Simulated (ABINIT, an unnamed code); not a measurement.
# CsCaH3 (Pm-3m): Bethe-Salpeter spectra with ABINIT, part 2 of 3

Aim: the absorption spectrum of CsCaH3 (Pm-3m) with electron-hole interaction, and what each part of the kernel does.

ABINIT 10.8.3.22 (patched build) and the unnamed code; LDA and many-body steps on it, plane waves. Known limits of the many-body steps: not at the basis limit; no spin-orbit coupling; coarse k mesh; bindings not settled in the k mesh.

So far. Step 5 (Excitons): The lowest state lies at 4.131 eV, 0.925 eV under the direct gap. Step 6 (Triplet (no exchange term)): The lowest triplet lies at 3.956 eV; without spin-orbit coupling triplets are dark, so no spectrum is read.

**7. Beyond Tamm-Dancoff**

Level of this step: Bethe-Salpeter equation on LDA with a scissors shift, plane waves, norm-conserving pseudopotentials (ABINIT).

Input file run.abi:

```
acell 3*1.0 Angstrom
rprim 
  4.621186000000 0.000000000000 0.000000000000
  0.000000000000 4.621186000000 0.000000000000
  0.000000000000 0.000000000000 4.621186000000
ntypat 3
znucl 55 20 1
natom 5
typat 1 2 3 3 3
xred 
  0.000000000000 0.000000000000 0.000000000000
  0.500000000000 0.500000000000 0.500000000000
  0.500000000000 0.000000000000 0.500000000000
  0.000000000000 0.500000000000 0.500000000000
  0.500000000000 0.500000000000 0.000000000000
pp_dirpath "pseudos"
pseudos "Cs.upf, Ca.upf, H.upf"
ecut 31
ngkpt 2 2 2
nshiftk 1
shiftk 0 0 0
kptopt 1
chksymbreak 0
istwfk *1
occopt 1
irdwfk 1
optdriver 99
bs_calctype 1
mbpt_sciss 2.246 eV
bs_loband 9
nband 18
bs_exchange_term 1
bs_coulomb_term 11
bs_coupling 1
bs_algorithm 1
bs_freq_mesh 0 9 0.05 eV
zcut 0.15 eV
ecuteps 3.6
ecutwfn 15.5
inclvkb 2
irdscr 1
indata_prefix "in"
outdata_prefix "out"
tmpdata_prefix "tmp"
```

On the command line:

```
$ abinit run.abi > log
```

Numbers of over 12 decimals in the logs are rounded to 6 here.

Output:

```text
.Version 10.8.3.22 of ABINIT. v10.8.2 released Aug 2026.

 Symmetries : space group Pm -3 m (#221); Bravais cP (primitive cubic)
[... echo of the input left out ...]
== DATASET  1 ==================================================================
-   mpi_nproc: 1, omp_nthreads: -1 (-1 if OMP is not activated)

--- !DatasetInfo
iteration_state: {dtset: 1, }
dimensions: {natom: 5, nkpt: 4, mband: 18, nsppol: 1, nspinor: 1, nspden: 1, mpw: 1956, }
cutoff_energies: {ecut:  15.5, pawecutdg:  -1.0, }
electrons: {nelect:   2.20000000E+01, charge:   0.00000000E+00, occopt:   1.00000000E+00, tsmear:   1.00000000E-02, }

 Exciton: Calculation of dielectric properties by solving the Bethe-Salpeter equation
 in frequency domain and reciprocal space on a transitions basis set.
 Based on a program developed by L. Reining, V. Olevano, F. Sottile,
 S. Albrecht, and G. Onida. Incorporated in ABINIT by M. Giantomassi.

.Using double precision arithmetic ; gwpc =  8

[... cell and pseudopotentials left out ...]
--------------------------------------------------------------------------------

 ==== K-mesh for the wavefunctions ====
 Number of points in the irreducible wedge :     4
[... list of points left out ...]
 Together with 48 symmetry operations and time-reversal symmetry
 yields     8 points in the full Brillouin Zone.

 ==== Q-mesh for the screening function ====
 Number of points in the irreducible wedge :     4
[... list of points left out ...]
 Together with 48 symmetry operations and time-reversal symmetry
 yields     8 points in the full Brillouin Zone.

 vcoul_init : cutoff-mode = AUXILIARY_FUNCTION
 q-points for optical limit:   1
     1)      0.000010    0.000020    0.000030
 setmesh: FFT mesh size selected  =    24x   24x   24
[...]
q = (  0.000000  1.389864  0.000000) [r.l.u.]
 q = (  0.000000  0.000000  1.389864) [r.l.u.]
 q = (  1.389864  0.000000  0.000000) [r.l.u.]
 q = (  0.000000  1.389864  0.000000) [r.l.u.]
 q = (  0.000000  0.000000  1.389864) [r.l.u.]
 Number of electrons calculated from density =   21.9967; Expected =   22.0000
 average of density, n =  0.033029
 r_s =    1.9335
 omega_plasma =   17.5310 [eV]

. Writing resonant excitonic Hamiltonian on file out_BSR; file size=   0.00 [Gb].
. Writing coupling excitonic Hamiltonian on file out_BSC; file size=   0.00 [Gb].
. Direct diagonalization of the full excitonic Hamiltonian, Matrix size= 336
. Using LAPACK sequential version to solve FHv = ev with H positive definite.
 First excitonic eigenvalue:    4.13 [eV].
 Last  excitonic eigenvalue:   11.44 [eV].

 GW  direct gap       5.06  0.00 [eV]
 EXC direct gap       4.13  0.00 [eV]
 EXC binding energy   0.92  0.00 [eV]

 Excitonic eigenvalues up to the GW energy gap [eV]
169 (  4.13  0.00)
170 (  4.13  0.00)
171 (  4.13  0.00)
172 (  4.19  0.00)
173 (  4.19  0.00)
174 (  4.19  0.00)

 Macroscopic dielectric function:
 omega [eV] <KS_RPA_nlf>  <GW_RPA_nlf>  <BSE>
   0.0000   3.8779   0.0000   2.8632   0.0000   3.2608   0.0000
   0.0500   3.8784   0.0031   2.8634   0.0007   3.2610   0.0013
   0.1000   3.8799   0.0062   2.8637   0.0014   3.2617   0.0027
[...]
0.4000   3.9109   0.0254   2.8706   0.0056   3.2750   0.0108
   0.4500   3.9199   0.0289   2.8725   0.0063   3.2788   0.0122

 Writing KS-RPA macroscopic dielectric function without local fields to file: out_RPA_NLF_MDF
 Writing GW-RPA macroscopic dielectric function without local fields to file: out_GW_NLF_MDF
 Writing EXC Macroscopic dielectric function to file: out_EXC_MDF

== END DATASET(S) ==============================================================
================================================================================

 -outvars: echo values of variables after computation  --------
           etotal      0.0000000000E+00
            nband          18
             nkpt           4
          spgroup         221
 [... the other variables as echoed above ...]

 Calculation completed.
```

Hardware: 1 MPI rank of Arm Neoverse V2, shared host.

This step gave:

- direct gap of the transition levels: 5.056 eV
- transitions in the window: 168
- lowest state: 4.13 eV
- binding of the lowest state below the direct gap: 0.9260 eV
- Coulomb term of one mesh cell: 1.023 eV

The binding is 0.91 times the screened Coulomb term of one mesh cell (1.02 eV), so it is not shown settled.

The lowest state lies at 4.130 eV, 0.926 eV under the direct gap.

The ε₂ has structure finer than the step of the table below, so its rows give means over 0.5 eV, whole bins alone (the curve runs from 0 to 9 eV). Peaks (eV: height): BSE 4.20: 13.8, 5.55: 7.54, 6.25: 10.4, 6.95: 4.97; no electron-hole interaction 5.05: 10.7, 6.50: 5.38, 7.30: 7.90, 8.05: 9.12, 8.70: 6.20; Kohn-Sham, no shift 2.80: 10.6, 4.25: 5.40, 5.05: 7.87, 5.80: 9.13, 6.45: 6.19.

Mean over the three Cartesian directions of q; broadening 0.15 eV; transition window only. Limits: finite bands, cutoff and mesh; no spin-orbit coupling; coarse k mesh; exciton not shown settled in the k mesh. The ε₂ by photon energy; means over each step:

```tsv
photon energy (eV)	BSE	no electron-hole interaction	Kohn-Sham, no shift
0.5	0.0137	0.00700	0.0328
1.0	0.0294	0.0147	0.0777
1.5	0.0501	0.0238	0.164
2.0	0.0817	0.0357	0.429
2.5	0.139	0.0529	3.04
3.0	0.272	0.0808	5.27
3.5	0.787	0.134	0.891
4.0	6.89	0.270	2.48
4.5	4.00	0.939	2.67
5.0	1.25	6.53	5.52
5.5	4.86	1.65	5.51
6.0	5.09	1.03	5.03
6.5	5.41	3.60	4.66
7.0	3.91	3.06	1.15
7.5	1.49	6.13	0.794
8.0	1.84	6.32	0.564
8.5	0.566	3.98	0.147
```

**8. RPA with local fields (no direct term)**

run.abi, as its differences from that of step 7:

```diff
@@ -30,8 +30,8 @@
 bs_loband 9
-nband 18
+nband 19
 bs_exchange_term 1
-bs_coulomb_term 11
-bs_coupling 1
-bs_algorithm 1
-bs_freq_mesh 0 9 0.05 eV
+bs_coulomb_term 0
+bs_coupling 0
+bs_algorithm 2
+bs_freq_mesh 0 11 0.1 eV
 zcut 0.15 eV
@@ -41,2 +41,4 @@
 irdscr 1
+bs_haydock_niter 300
+bs_haydock_tol -0.02 0
 indata_prefix "in"
```

On the command line:

```
$ abinit run.abi > log
```

Output:

```text
.Version 10.8.3.22 of ABINIT. v10.8.2 released Aug 2026.

 Symmetries : space group Pm -3 m (#221); Bravais cP (primitive cubic)
[... echo of the input left out ...]
== DATASET  1 ==================================================================
-   mpi_nproc: 1, omp_nthreads: -1 (-1 if OMP is not activated)

--- !DatasetInfo
iteration_state: {dtset: 1, }
dimensions: {natom: 5, nkpt: 4, mband: 19, nsppol: 1, nspinor: 1, nspden: 1, mpw: 1956, }
cutoff_energies: {ecut:  15.5, pawecutdg:  -1.0, }
[...]
0.1000   3.9608   0.0062   2.9270   0.0014   2.8261   0.0012
   0.2000   3.9669   0.0125   2.9284   0.0028   2.8273   0.0024
[...]
0.8000   4.0984   0.0566   2.9568   0.0116   2.8518   0.0100
   0.9000   4.1388   0.0661   2.9650   0.0131   2.8589   0.0113

== END DATASET(S) ==============================================================
================================================================================

 -outvars: echo values of variables after computation  --------
           etotal      0.0000000000E+00
            nband          19
             nkpt           4
          spgroup         221
 [... the other variables as echoed above ...]

 Calculation completed.
```

Numbers from this step:

```
direct gap of the transition levels : 5.056 eV
transitions in the window           : 192
```

The ε₂ has structure finer than the step of the table below, so its rows give means over 0.25 eV, whole bins alone (the curve runs from 0 to 10.9 eV). Peaks (eV: height): BSE 5.200: 8.52, 6.600: 5.15, 7.400: 5.65, 8.200: 8.05, 8.900: 9.45, 10.100: 4.67; no electron-hole interaction 5.100: 9.85, 6.500: 5.38, 7.300: 7.90, 8.000: 8.55, 8.700: 6.23, 10.000: 2.82; Kohn-Sham, no shift 2.800: 10.6, 4.200: 5.20, 5.100: 7.63, 5.800: 9.14, 6.500: 6.00, 7.800: 2.82.

Mean over the three Cartesian directions of q; broadening 0.15 eV; transition window only. Limits: finite bands, cutoff and mesh; no spin-orbit coupling; coarse k mesh. Table of ε₂ by photon energy; means over each step:

```tsv
photon energy (eV)	BSE	no electron-hole interaction	Kohn-Sham, no shift
0.25	0.00302	0.00350	0.0158
0.50	0.00613	0.00707	0.0328
0.75	0.00935	0.0108	0.0525
1.00	0.0127	0.0148	0.0773
1.25	0.0165	0.0191	0.111
1.50	0.0206	0.0240	0.161
1.75	0.0252	0.0295	0.245
2.00	0.0306	0.0360	0.409
2.25	0.0370	0.0437	0.820
2.50	0.0447	0.0532	2.47
2.75	0.0543	0.0652	7.89
3.00	0.0667	0.0809	4.86
3.25	0.0833	0.102	1.43
3.50	0.107	0.133	0.839
3.75	0.142	0.181	0.923
4.00	0.199	0.264	2.17
4.25	0.305	0.428	4.37
4.50	0.548	0.850	2.28
4.75	1.33	2.51	2.54
5.00	4.97	7.94	6.26
5.25	6.31	4.81	6.02
5.50	1.89	1.44	5.01
5.75	0.853	0.843	7.31
6.00	0.769	0.942	4.55
6.25	1.39	2.22	3.54
6.50	3.92	4.38	5.37
6.75	2.87	2.25	2.85
7.00	1.65	2.60	1.08
7.25	3.48	6.31	0.836
7.50	4.68	5.98	1.15
7.75	3.26	5.00	2.32
8.00	4.70	7.34	1.22
8.25	6.42	4.50	0.412
8.50	3.83	3.57	0.228
8.75	7.27	5.38	0.160
9.00	5.97	2.81	0.132
9.25	2.15	1.06	0.130
9.50	1.29	0.843	0.179
9.75	1.35	1.16	0.476
10.00	3.22	2.33	0.759
10.25	2.74	1.20	0.264
10.50	0.821	0.411	0.108
10.75	0.377	0.228	0.0666
```

**9. Dielectric constant by perturbation theory**

This step: unnamed code; DFT, LDA, linear response to an electric field, plane waves, PAW.

ε∞ sets how strongly the crystal screens. Perturbation theory gives it with local fields and without a sum over empty bands.

Input file input.yaml:

```yaml
crystal:
  lattice:
    - [4.621186, 0.0, 0.0]
    - [0.0, 4.621186, 0.0]
    - [0.0, 0.0, 4.621186]
  atoms:
    - { symbol: Cs, position: [0.0, 0.0, 0.0] }
    - { symbol: Ca, position: [0.5, 0.5, 0.5] }
    - { symbol: H, position: [0.5, 0.0, 0.5] }
    - { symbol: H, position: [0.0, 0.5, 0.5] }
    - { symbol: H, position: [0.5, 0.5, 0.0] }
kpoints:
  mp_grid: { grid: [6, 6, 6] }
hamiltonian:
  xc: lda
scf:
  occupations: { method: fixed }
dielectric: {}
```

On the command line:

```
$ dft run input.yaml --threads 1 --pin off --max-ram 1382MiB --backend cpu --events-out ev --progress --plain --runs-dir out
```

Output:

```text
Engine: dft, aarch64-unknown-linux-gnu
Pseudopotentials: kind: paw
Pseudopotential: Cs, paw, valence charge 9, recommended cutoff 420 eV (normal), Cs.paw
Pseudopotential: Ca, paw, valence charge 10, recommended cutoff 420 eV (normal), Ca.paw
Pseudopotential: H, paw, valence charge 1, recommended cutoff 420 eV (normal), H.paw
Functional definition: SPW92
  exchange = slater_x
  correlation = pw_c
[...]
site 2:
[...]
site 3:
[...]
-0.00000    0.00000   -0.93507
    site 4:
        -0.93507    0.00000    0.00000
        -0.00000   -0.93507    0.00000
        -0.00000    0.00000   -1.15987
  Z* charge neutrality: 1.218e-3 e pre-enforcement
  solved inside a basis spanned on kpoints, on 6×6×6 k-points, its susceptibility summed on 10×10×10: ε∞ is read to err by 8.2e-3, Z* by 1.1e-2 e (field_mesh: kpoints solves on kpoints); Z* is corrected for what the basis lacks
[key lines of the parts left out:]
SCF converged after 8 iterations
Free energy (F): -7326.544114 eV
Fermi energy:    2.786703 eV
```

The job ended after 23 s (1 thread; peak memory 0.52 GiB).

The field response gives a mean ε∞ of 3.63, which the model screening below takes as its input.

**10. Model screening**

This step: ABINIT 10.8.3.22 (patched build); Bethe-Salpeter equation on LDA with a scissors shift, plane waves, norm-conserving pseudopotentials.

run.abi, as its differences from that of step 8:

```diff
@@ -32,3 +32,3 @@
 bs_exchange_term 1
-bs_coulomb_term 0
+bs_coulomb_term 21
 bs_coupling 0
@@ -40,3 +40,4 @@
 inclvkb 2
-irdscr 1
+mdf_epsinf 3.63
+irdden 1
 bs_haydock_niter 300
```

On the command line:

```
$ abinit run.abi > log
```

Output:

```text
.Version 10.8.3.22 of ABINIT. v10.8.2 released Aug 2026.

 Symmetries : space group Pm -3 m (#221); Bravais cP (primitive cubic)
[... echo of the input left out ...]
== DATASET  1 ==================================================================
-   mpi_nproc: 1, omp_nthreads: -1 (-1 if OMP is not activated)

--- !DatasetInfo
iteration_state: {dtset: 1, }
dimensions: {natom: 5, nkpt: 4, mband: 19, nsppol: 1, nspinor: 1, nspden: 1, mpw: 1956, }
cutoff_energies: {ecut:  15.5, pawecutdg:  -1.0, }
[...]
0.1000   3.9608   0.0062   2.9270   0.0014   3.4404   0.0029
   0.2000   3.9669   0.0125   2.9284   0.0028   3.4433   0.0058
[...]
0.8000   4.0984   0.0566   2.9568   0.0116   3.5028   0.0246
   0.9000   4.1388   0.0661   2.9650   0.0131   3.5203   0.0282

== END DATASET(S) ==============================================================
================================================================================

 -outvars: echo values of variables after computation  --------
           etotal      0.0000000000E+00
            nband          19
             nkpt           4
          spgroup         221
 [... the other variables as echoed above ...]

 Calculation completed.
```

This step gave:

```
direct gap of the transition levels : 5.056 eV
transitions in the window           : 192
Coulomb term of one mesh cell       : 1.219 eV
```

Mean over the three Cartesian directions of q; broadening 0.15 eV; transition window only. Limits: finite bands, cutoff and mesh; no spin-orbit coupling; coarse k mesh; exciton not shown settled in the k mesh. Table of ε₂ by photon energy; read off at these points:

```tsv
photon energy (eV)	BSE	no electron-hole interaction	Kohn-Sham, no shift
0.00	0	0	0
0.30	0.0088	0.0042	0.0189
0.60	0.018	0.0085	0.04
0.90	0.0282	0.0131	0.0661
1.20	0.0401	0.0182	0.102
1.50	0.0548	0.024	0.159
1.80	0.0737	0.0307	0.263
2.10	0.0999	0.0388	0.502
2.40	0.139	0.049	1.32
2.70	0.201	0.0623	6.97
2.90	0.269	0.0737	7.89
3.20	0.463	0.0969	1.55
3.50	1.00	0.132	0.802
3.80	3.64	0.192	0.954
4.00	12.1	0.259	1.87
4.10	11.9	0.308	3.21
4.40	2.27	0.593	2.86
4.70	1.10	1.68	1.96
5.00	1.34	9.39	7.10
5.30	4.86	3.06	5.63
5.40	7.73	1.88	5.59
5.60	4.00	1.00	4.72
5.90	3.22	0.797	6.58
6.20	9.96	1.53	2.79
6.50	3.74	5.38	6.00
6.80	6.99	1.82	2.05
7.10	3.22	3.42	0.825
7.40	1.54	6.68	0.889
7.70	2.66	4.96	2.39
8.00	1.61	8.55	1.05
8.20	0.733	4.94	0.448
8.50	0.734	3.13	0.221
8.80	1.10	5.36	0.151
9.10	1.23	1.60	0.126
9.40	0.319	0.796	0.142
9.70	0.163	0.926	0.321
10.00	0.112	2.82	0.893
10.30	0.0916	0.801	0.187
10.60	0.091	0.297	0.0835
10.90	0.141	0.179	0.054
```

**11. Empty states on the mesh, 4×4×4 mesh, 28 bands**

This step: DFT, LDA, plane waves, norm-conserving pseudopotentials.

run.abi, as its differences from that of step 10:

```diff
@@ -18,28 +18,15 @@
 ecut 31
-ngkpt 2 2 2
+ngkpt 4 4 4
 nshiftk 1
-shiftk 0 0 0
-kptopt 1
+shiftk 0.11 0.21 0.31
+kptopt 3
 chksymbreak 0
+iscf -2
+irdden 1
 istwfk *1
-occopt 1
-irdwfk 1
-optdriver 99
-bs_calctype 1
-mbpt_sciss 2.246 eV
-bs_loband 9
-nband 19
-bs_exchange_term 1
-bs_coulomb_term 21
-bs_coupling 0
-bs_algorithm 2
-bs_freq_mesh 0 11 0.1 eV
-zcut 0.15 eV
-ecuteps 3.6
-ecutwfn 15.5
-inclvkb 2
-mdf_epsinf 3.63
-irdden 1
-bs_haydock_niter 300
-bs_haydock_tol -0.02 0
+nband 28
+nbdbuf 4
+tolwfr 1e-09
+nstep 60
+prtvol 0
 indata_prefix "in"
```

On the command line:

```
$ abinit run.abi > log
```

Output:

```text
.Version 10.8.3.22 of ABINIT. v10.8.2 released Aug 2026.

 Symmetries : space group Pm -3 m (#221); Bravais cP (primitive cubic)
[... echo of the input left out ...]
== DATASET  1 ==================================================================
-   mpi_nproc: 1, omp_nthreads: -1 (-1 if OMP is not activated)

--- !DatasetInfo
iteration_state: {dtset: 1, }
dimensions: {natom: 5, nkpt: 64, mband: 28, nsppol: 1, nspinor: 1, nspden: 1, mpw: 5525, }
cutoff_energies: {ecut:  31.0, pawecutdg:  -1.0, }
[...]
-0.04817    0.02760    0.02785    0.24593    0.24631    0.25030    0.27934    0.28409
   0.29248    0.30448    0.30960    0.38023    0.38274    0.38639    0.38953    0.39119
   0.40355    0.43365    0.44189    0.44744
 prteigrs : prtvol=0 or 1, do not print more k-points.

== END DATASET(S) ==============================================================
================================================================================

 -outvars: echo values of variables after computation  --------
            nband          28
             nkpt          64
          spgroup         221
 [... the other variables as echoed above ...]

 Calculation completed.
```

This step gave:

```yaml
gap: 2.983 eV
k_of_the_valence_top: 0.0275, -0.4475, -0.4225
k_of_the_conduction_bottom: -0.4725, -0.4475, 0.0775
least_direct_gap: 2.992 eV
k_points_computed: 64
lowest_point_of_the_top_converged_band_above_the_valence_top: 9.287 eV
```

On this mesh the gap is 2.983 eV.

**12. Denser, shifted k mesh (4×4×4)**

This step: Bethe-Salpeter equation on LDA with a scissors shift, plane waves, norm-conserving pseudopotentials.

run.abi, as its differences from that of step 11:

```diff
@@ -23,10 +23,23 @@
 chksymbreak 0
-iscf -2
+istwfk *1
+occopt 1
+irdwfk 1
+optdriver 99
+bs_calctype 1
+mbpt_sciss 2.246 eV
+bs_loband 9
+nband 20
+bs_exchange_term 1
+bs_coulomb_term 21
+bs_coupling 0
+bs_algorithm 2
+bs_freq_mesh 0 11 0.1 eV
+zcut 0.15 eV
+ecuteps 3
+ecutwfn 15.5
+inclvkb 2
+mdf_epsinf 3.63
 irdden 1
-istwfk *1
-nband 28
-nbdbuf 4
-tolwfr 1e-09
-nstep 60
-prtvol 0
+bs_haydock_niter 300
+bs_haydock_tol -0.02 0
 indata_prefix "in"
```

On the command line:

```
$ abinit run.abi > log
```

Output:

```text
.Version 10.8.3.22 of ABINIT. v10.8.2 released Aug 2026.

 Symmetries : space group Pm -3 m (#221); Bravais cP (primitive cubic)
[... echo of the input left out ...]
== DATASET  1 ==================================================================
-   mpi_nproc: 1, omp_nthreads: -1 (-1 if OMP is not activated)

--- !DatasetInfo
iteration_state: {dtset: 1, }
dimensions: {natom: 5, nkpt: 64, mband: 20, nsppol: 1, nspinor: 1, nspden: 1, mpw: 1957, }
cutoff_energies: {ecut:  15.5, pawecutdg:  -1.0, }
[...]
0.1000   3.0144   0.0025   2.4111   0.0008   2.7369   0.0014
   0.2000   3.0168   0.0049   2.4119   0.0015   2.7384   0.0029
[...]
0.8000   3.0674   0.0210   2.4272   0.0062   2.7676   0.0120
   0.9000   3.0823   0.0241   2.4316   0.0070   2.7761   0.0136

== END DATASET(S) ==============================================================
================================================================================

 -outvars: echo values of variables after computation  --------
           etotal      0.0000000000E+00
            nband          20
             nkpt          64
          spgroup         221
 [... the other variables as echoed above ...]

 Calculation completed.
```

This step gave:

```
direct gap of the transition levels : 5.238 eV
transitions in the window           : 1728
Coulomb term of one mesh cell       : 0.6095 eV
```

The ε₂ has structure finer than the step of the table below, so its rows give means over 0.5 eV, whole bins alone (the curve runs from 0 to 10.9 eV). Peaks (eV: height): BSE 4.70: 3.31, 5.50: 5.44, 6.70: 5.17; no electron-hole interaction 8.60: 5.14; Kohn-Sham, no shift 6.30: 5.15.

Mean over the three Cartesian directions of q; broadening 0.15 eV; transition window only. Limits: finite bands, cutoff and mesh; no spin-orbit coupling; exciton not shown settled in the k mesh. Table of ε₂ by photon energy; means over each step:

```tsv
photon energy (eV)	BSE	no electron-hole interaction	Kohn-Sham, no shift
0.5	0.00732	0.00382	0.0127
1.0	0.0154	0.00790	0.0277
1.5	0.0251	0.0125	0.0489
2.0	0.0380	0.0180	0.0874
2.5	0.0569	0.0251	0.214
3.0	0.0885	0.0348	0.877
3.5	0.153	0.0495	1.32
4.0	0.358	0.0750	2.58
4.5	1.98	0.135	3.03
5.0	3.28	0.527	3.74
5.5	5.15	1.04	4.38
6.0	3.82	1.98	4.82
6.5	4.30	2.86	4.40
7.0	4.80	3.50	2.76
7.5	2.91	3.85	1.85
8.0	1.99	4.83	1.22
8.5	1.45	4.85	0.880
9.0	1.02	3.42	0.614
9.5	0.820	2.29	0.622
10.0	0.617	1.46	0.303
10.5	0.467	1.03	0.109
```

(Part 2 of 3 ends here.)

[Paths, hosts, dates, memory and timing lines, banners, echoed tables and standing remarks are left out of the program output.]

[Logs are printed without paths, hosts, clocks, repeated set-up lines and the standing remarks that a program may print on its own settings, such as how far it seeks lower states.]

[Runs of the session that timed out or met a known fault of the program may be left out.]

[Hosts, paths, dates, database ids (printed as entryN), source tags and the programs' standing remarks are cut or masked in the printed files.]

[G0W0 gaps are taken among the corrected bands and points alone; a level outside them can change the order at an edge.]

[Where the unnamed code stands beside ABINIT at settings called matched, ABINIT's density can come from a denser mesh and the files from another edition; pairs whose starting gaps differed by over 0.03 eV were left out, so agreement reads better than it is.]
